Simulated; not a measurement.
# Screening in CaTiO3 (I4/mcm), part 2 of 2

How strongly does CaTiO3 (I4/mcm) screen? Routes: perturbation theory, a sum over states and the RPA step of G0W0.

Linear response on LDA, plane waves, PAW. Known limits of the many-body steps: not at the basis limit.

So far. Step 2 (Response to a homogeneous field): One over ε∞ averages 0.16, under the quarter of exact exchange in PBE0, which by this rule of thumb may open the gap too far. Step 3 (Independent-particle spectrum): The sum gives ε∞ = 6.59 and 6.63 without local fields.

**3. Independent-particle spectrum (continued)**

Level of this step: independent-particle optics on LDA, plane waves, PAW.

The loss function has structure finer than the step of the table below, so its rows give means over 1 eV, whole bins alone (the curve runs from 0 to 25 eV). Peaks (eV: height): xx=yy 11.6: 1.20, 13.3: 1.09, 21.3: 1.04; zz 11.7: 1.11, 13.3: 1.18, 21.1: 0.951.

Independent particles, no local fields, Gaussian width 0.2 eV. Table of loss function by photon energy; means over each step:

```csv
photon energy (eV),xx=yy,zz
1,0,0
2,0.00298,0.00348
3,0.0384,0.0382
4,0.0711,0.0704
5,0.160,0.159
6,0.143,0.139
7,0.150,0.151
8,0.207,0.198
9,0.346,0.353
10,0.328,0.324
11,0.741,0.687
12,0.981,0.972
13,0.749,0.828
14,0.563,0.605
15,0.275,0.258
16,0.336,0.342
17,0.429,0.410
18,0.346,0.355
19,0.361,0.372
20,0.501,0.533
21,0.885,0.859
22,0.677,0.646
23,0.518,0.566
24,0.474,0.443
```

**4. RPA screening from the G0W0 run**

Now the one-shot GW correction: screening in the RPA, then the self-energy of the levels asked for.

This step: G0W0 on LDA, plane waves, PAW.

File input.yaml:

```yaml
crystal:
  lattice:
    - [-2.7492, 2.7492, 3.8914]
    - [2.7492, -2.7492, 3.8914]
    - [2.7492, 2.7492, -3.8914]
  atoms:
    - { symbol: Ca, position: [0.75, 0.25, 0.5] }
    - { symbol: Ca, position: [0.25, 0.75, 0.5] }
    - { symbol: Ti, position: [0.0, 0.0, 0.0] }
    - { symbol: Ti, position: [0.5, 0.5, 0.0] }
    - { symbol: O, position: [0.25, 0.25, 0.0] }
    - { symbol: O, position: [0.75, 0.75, 0.0] }
    - { symbol: O, position: [0.7284, 0.2284, 0.9568] }
    - { symbol: O, position: [0.2284, 0.2716, 0.5] }
    - { symbol: O, position: [0.2716, 0.7716, 0.0432] }
    - { symbol: O, position: [0.7716, 0.7284, 0.5] }
kpoints:
  mp_grid: { grid: [4, 4, 4] }
hamiltonian:
  xc: lda
scf:
  occupations: { method: fixed }
gw:
  n_empty_bands: 755
  ecut_chi: 200.0
  qp_bands: [v3, c3]
  qp_kpoints: band_edges
  screening: { model: contour_deformation }
```

On the command line:

```
$ dft run input.yaml --threads 3 --pin off --max-ram 64512MiB --backend cuda --events-out ev --progress --plain --runs-dir out --devices 1 --max-vram 24GiB  # rebuilt from the run's record
```

Numbers of over 12 decimals in the logs are rounded to 6 here.

Output:

```text
GPUs: using 1 of 1 available (devices: 1).
[...]
GPU FFT provider: cuFFT
GPU libraries: cuBLAS 13.8.2, cuFFT 12.4.0, cuSOLVER 12.3.4
Crystal: 10 atoms, lattice volume = 117.646 Å³
Basis set: ecut = 420 eV, 2277 PW (Γ)
Bands: 50, of which v1, the nominal top of the filled ones, is band 40 counted from 1 (39 counted from 0)
Symmetry: 16 space group operations
[...]
k-points: 13 of 64
[...]
1    39      7.9704   -25.9940     4.2017   -21.3735  0.7185     7.5481     7.5516  root
[...]
12    40      8.4661   -25.6536     4.3540   -20.8938  0.7101     8.0568     8.0603  root
    12    41     10.6200   -13.0016    -6.9913   -21.3685  0.7279    12.0393    11.9956  root
    12    42     12.2822   -14.8371    -7.3094   -23.4230  0.6880    13.6128    13.5587  root
    12    43     12.2822   -14.8371    -7.3094   -23.4230  0.6880    13.6128    13.5587  root
[key lines of the parts left out:]
SCF converged after 8 iterations
Free energy (F): -11794.417908 eV
Fermi energy:    8.580790 eV
```

Run time: 28 s. Hardware: 1 × NVIDIA H100 80GB HBM3 (shared by 3 runs) with 3 threads of AMD EPYC 7R13 (Zen 3), shared host; peak memory 2.7 GiB; 53 s of CPU time.

Numbers from this step:

* bands summed: 795
* RPA ε∞ on this mesh (eigenvalues): 6.391, 6.391, 6.426
* plane waves in the screening matrix: 749
* G0W0 gap on the mesh: 3.604 eV
* k of the valence top: 0, 0, 0
* k of the conduction bottom: 0, 0, 0
* starting gap on the mesh: 1.860 eV
* least direct G0W0 gap on the computed points: 3.604 eV

The gap on the mesh goes from 1.86 eV to 3.60 eV, a correction of +1.74 eV. Between the two edge states, bare exchange in place of the xc potential would open the gap by 12.63 eV, and correlation takes back 10.89 eV.

Mean over the mesh in bins of 0.25 1/Å. Static inverse dielectric function, diagonal against length of q+G:

length of q+G (Å⁻¹), static inverse dielectric function, diagonal and a bar from the least value:
```
     0.35      0.191 
     0.52      0.224 #
     0.96      0.332 #####
     1.25      0.409 ########
     1.50      0.477 ###########
     2.02      0.603 ################
     2.26      0.651 ##################
     2.50      0.695 ###################
     2.99      0.769 ######################
     3.25      0.800 #######################
     3.50      0.824 ########################
     4.00      0.863 ##########################
     4.26      0.879 ##########################
     4.51      0.894 ###########################
     4.99      0.917 ############################
     5.25      0.927 ############################
     5.50      0.937 ############################
     6.00      0.953 #############################
     6.26      0.959 #############################
     6.51      0.965 ##############################
     6.99      0.975 ##############################
     7.18      0.978 ##############################
```

**5. The values together**

Times are wall times on 1 × NVIDIA H100 80GB HBM3 (shared by 3 runs) with 3 threads of AMD EPYC 7R13 (Zen 3), shared host, good to a factor of about two.

```csv
method,mesh,"ε∞, low",middle,high,mean,time
perturbation theory (local fields and xc kernel),6×6×6 (response on 216 points),6.39,6.39,6.44,6.41,36 s
sum over states (no local fields),6×6×6,6.59,6.59,6.63,6.60,24 s
"RPA with local fields, on the GW mesh",4×4×4,6.39,6.39,6.43,6.40,28 s
```

**6. What came out**

| Quantity | Value |
| --- | --- |
| perturbation theory (local fields and xc kernel) | 6.39, 6.39, 6.44 |
| sum over states (no local fields) | 6.59, 6.59, 6.63 |
| RPA with local fields, on the GW mesh | 6.39, 6.39, 6.43 |

What this shows: Mean Born effective charge: Ca1 2.56, Ti3 7.28, O5 -3.28, O7 -3.28 e. Distinct peaks of the ε₂ (xx=yy) stand at 4.3, 6.9 and 19.7 eV; the one at 4.3 eV is strongest. Distinct peaks of the loss function (xx=yy) stand at 11.6, 13.3 and 21.3 eV; the one at 11.6 eV is strongest. The sum without local fields gives 6.60 in the mean against 6.41 by perturbation theory; local fields lower ε∞ and the xc kernel gives part of it back, though the sum also carries the error of its own mesh. The RPA values on the 4×4×4 mesh average 1.00 times those of perturbation theory (means 6.40 and 6.41). Without the xc kernel RPA should lie a little lower; here the means agree. LDA usually puts the gap too low, which tends to raise ε∞. Ions are clamped, so the lattice part of the static constant is not in these numbers.

[Paths, hosts, dates, memory and timing lines, banners, echoed tables and standing remarks are left out of the program output.]

[Logs are printed without paths, hosts, clocks, repeated set-up lines and the standing remarks that a program may print on its own settings, such as how far it seeks lower states.]

[Runs of the session that timed out or met a known fault of the program may be left out.]

[Cells called generated may have been cut or substituted from an entry of the Crystallography Open Database or the Materials Project.]

[Hosts, paths, dates, database ids (printed as entryN), source tags and the programs' standing remarks are cut or masked in the printed files.]
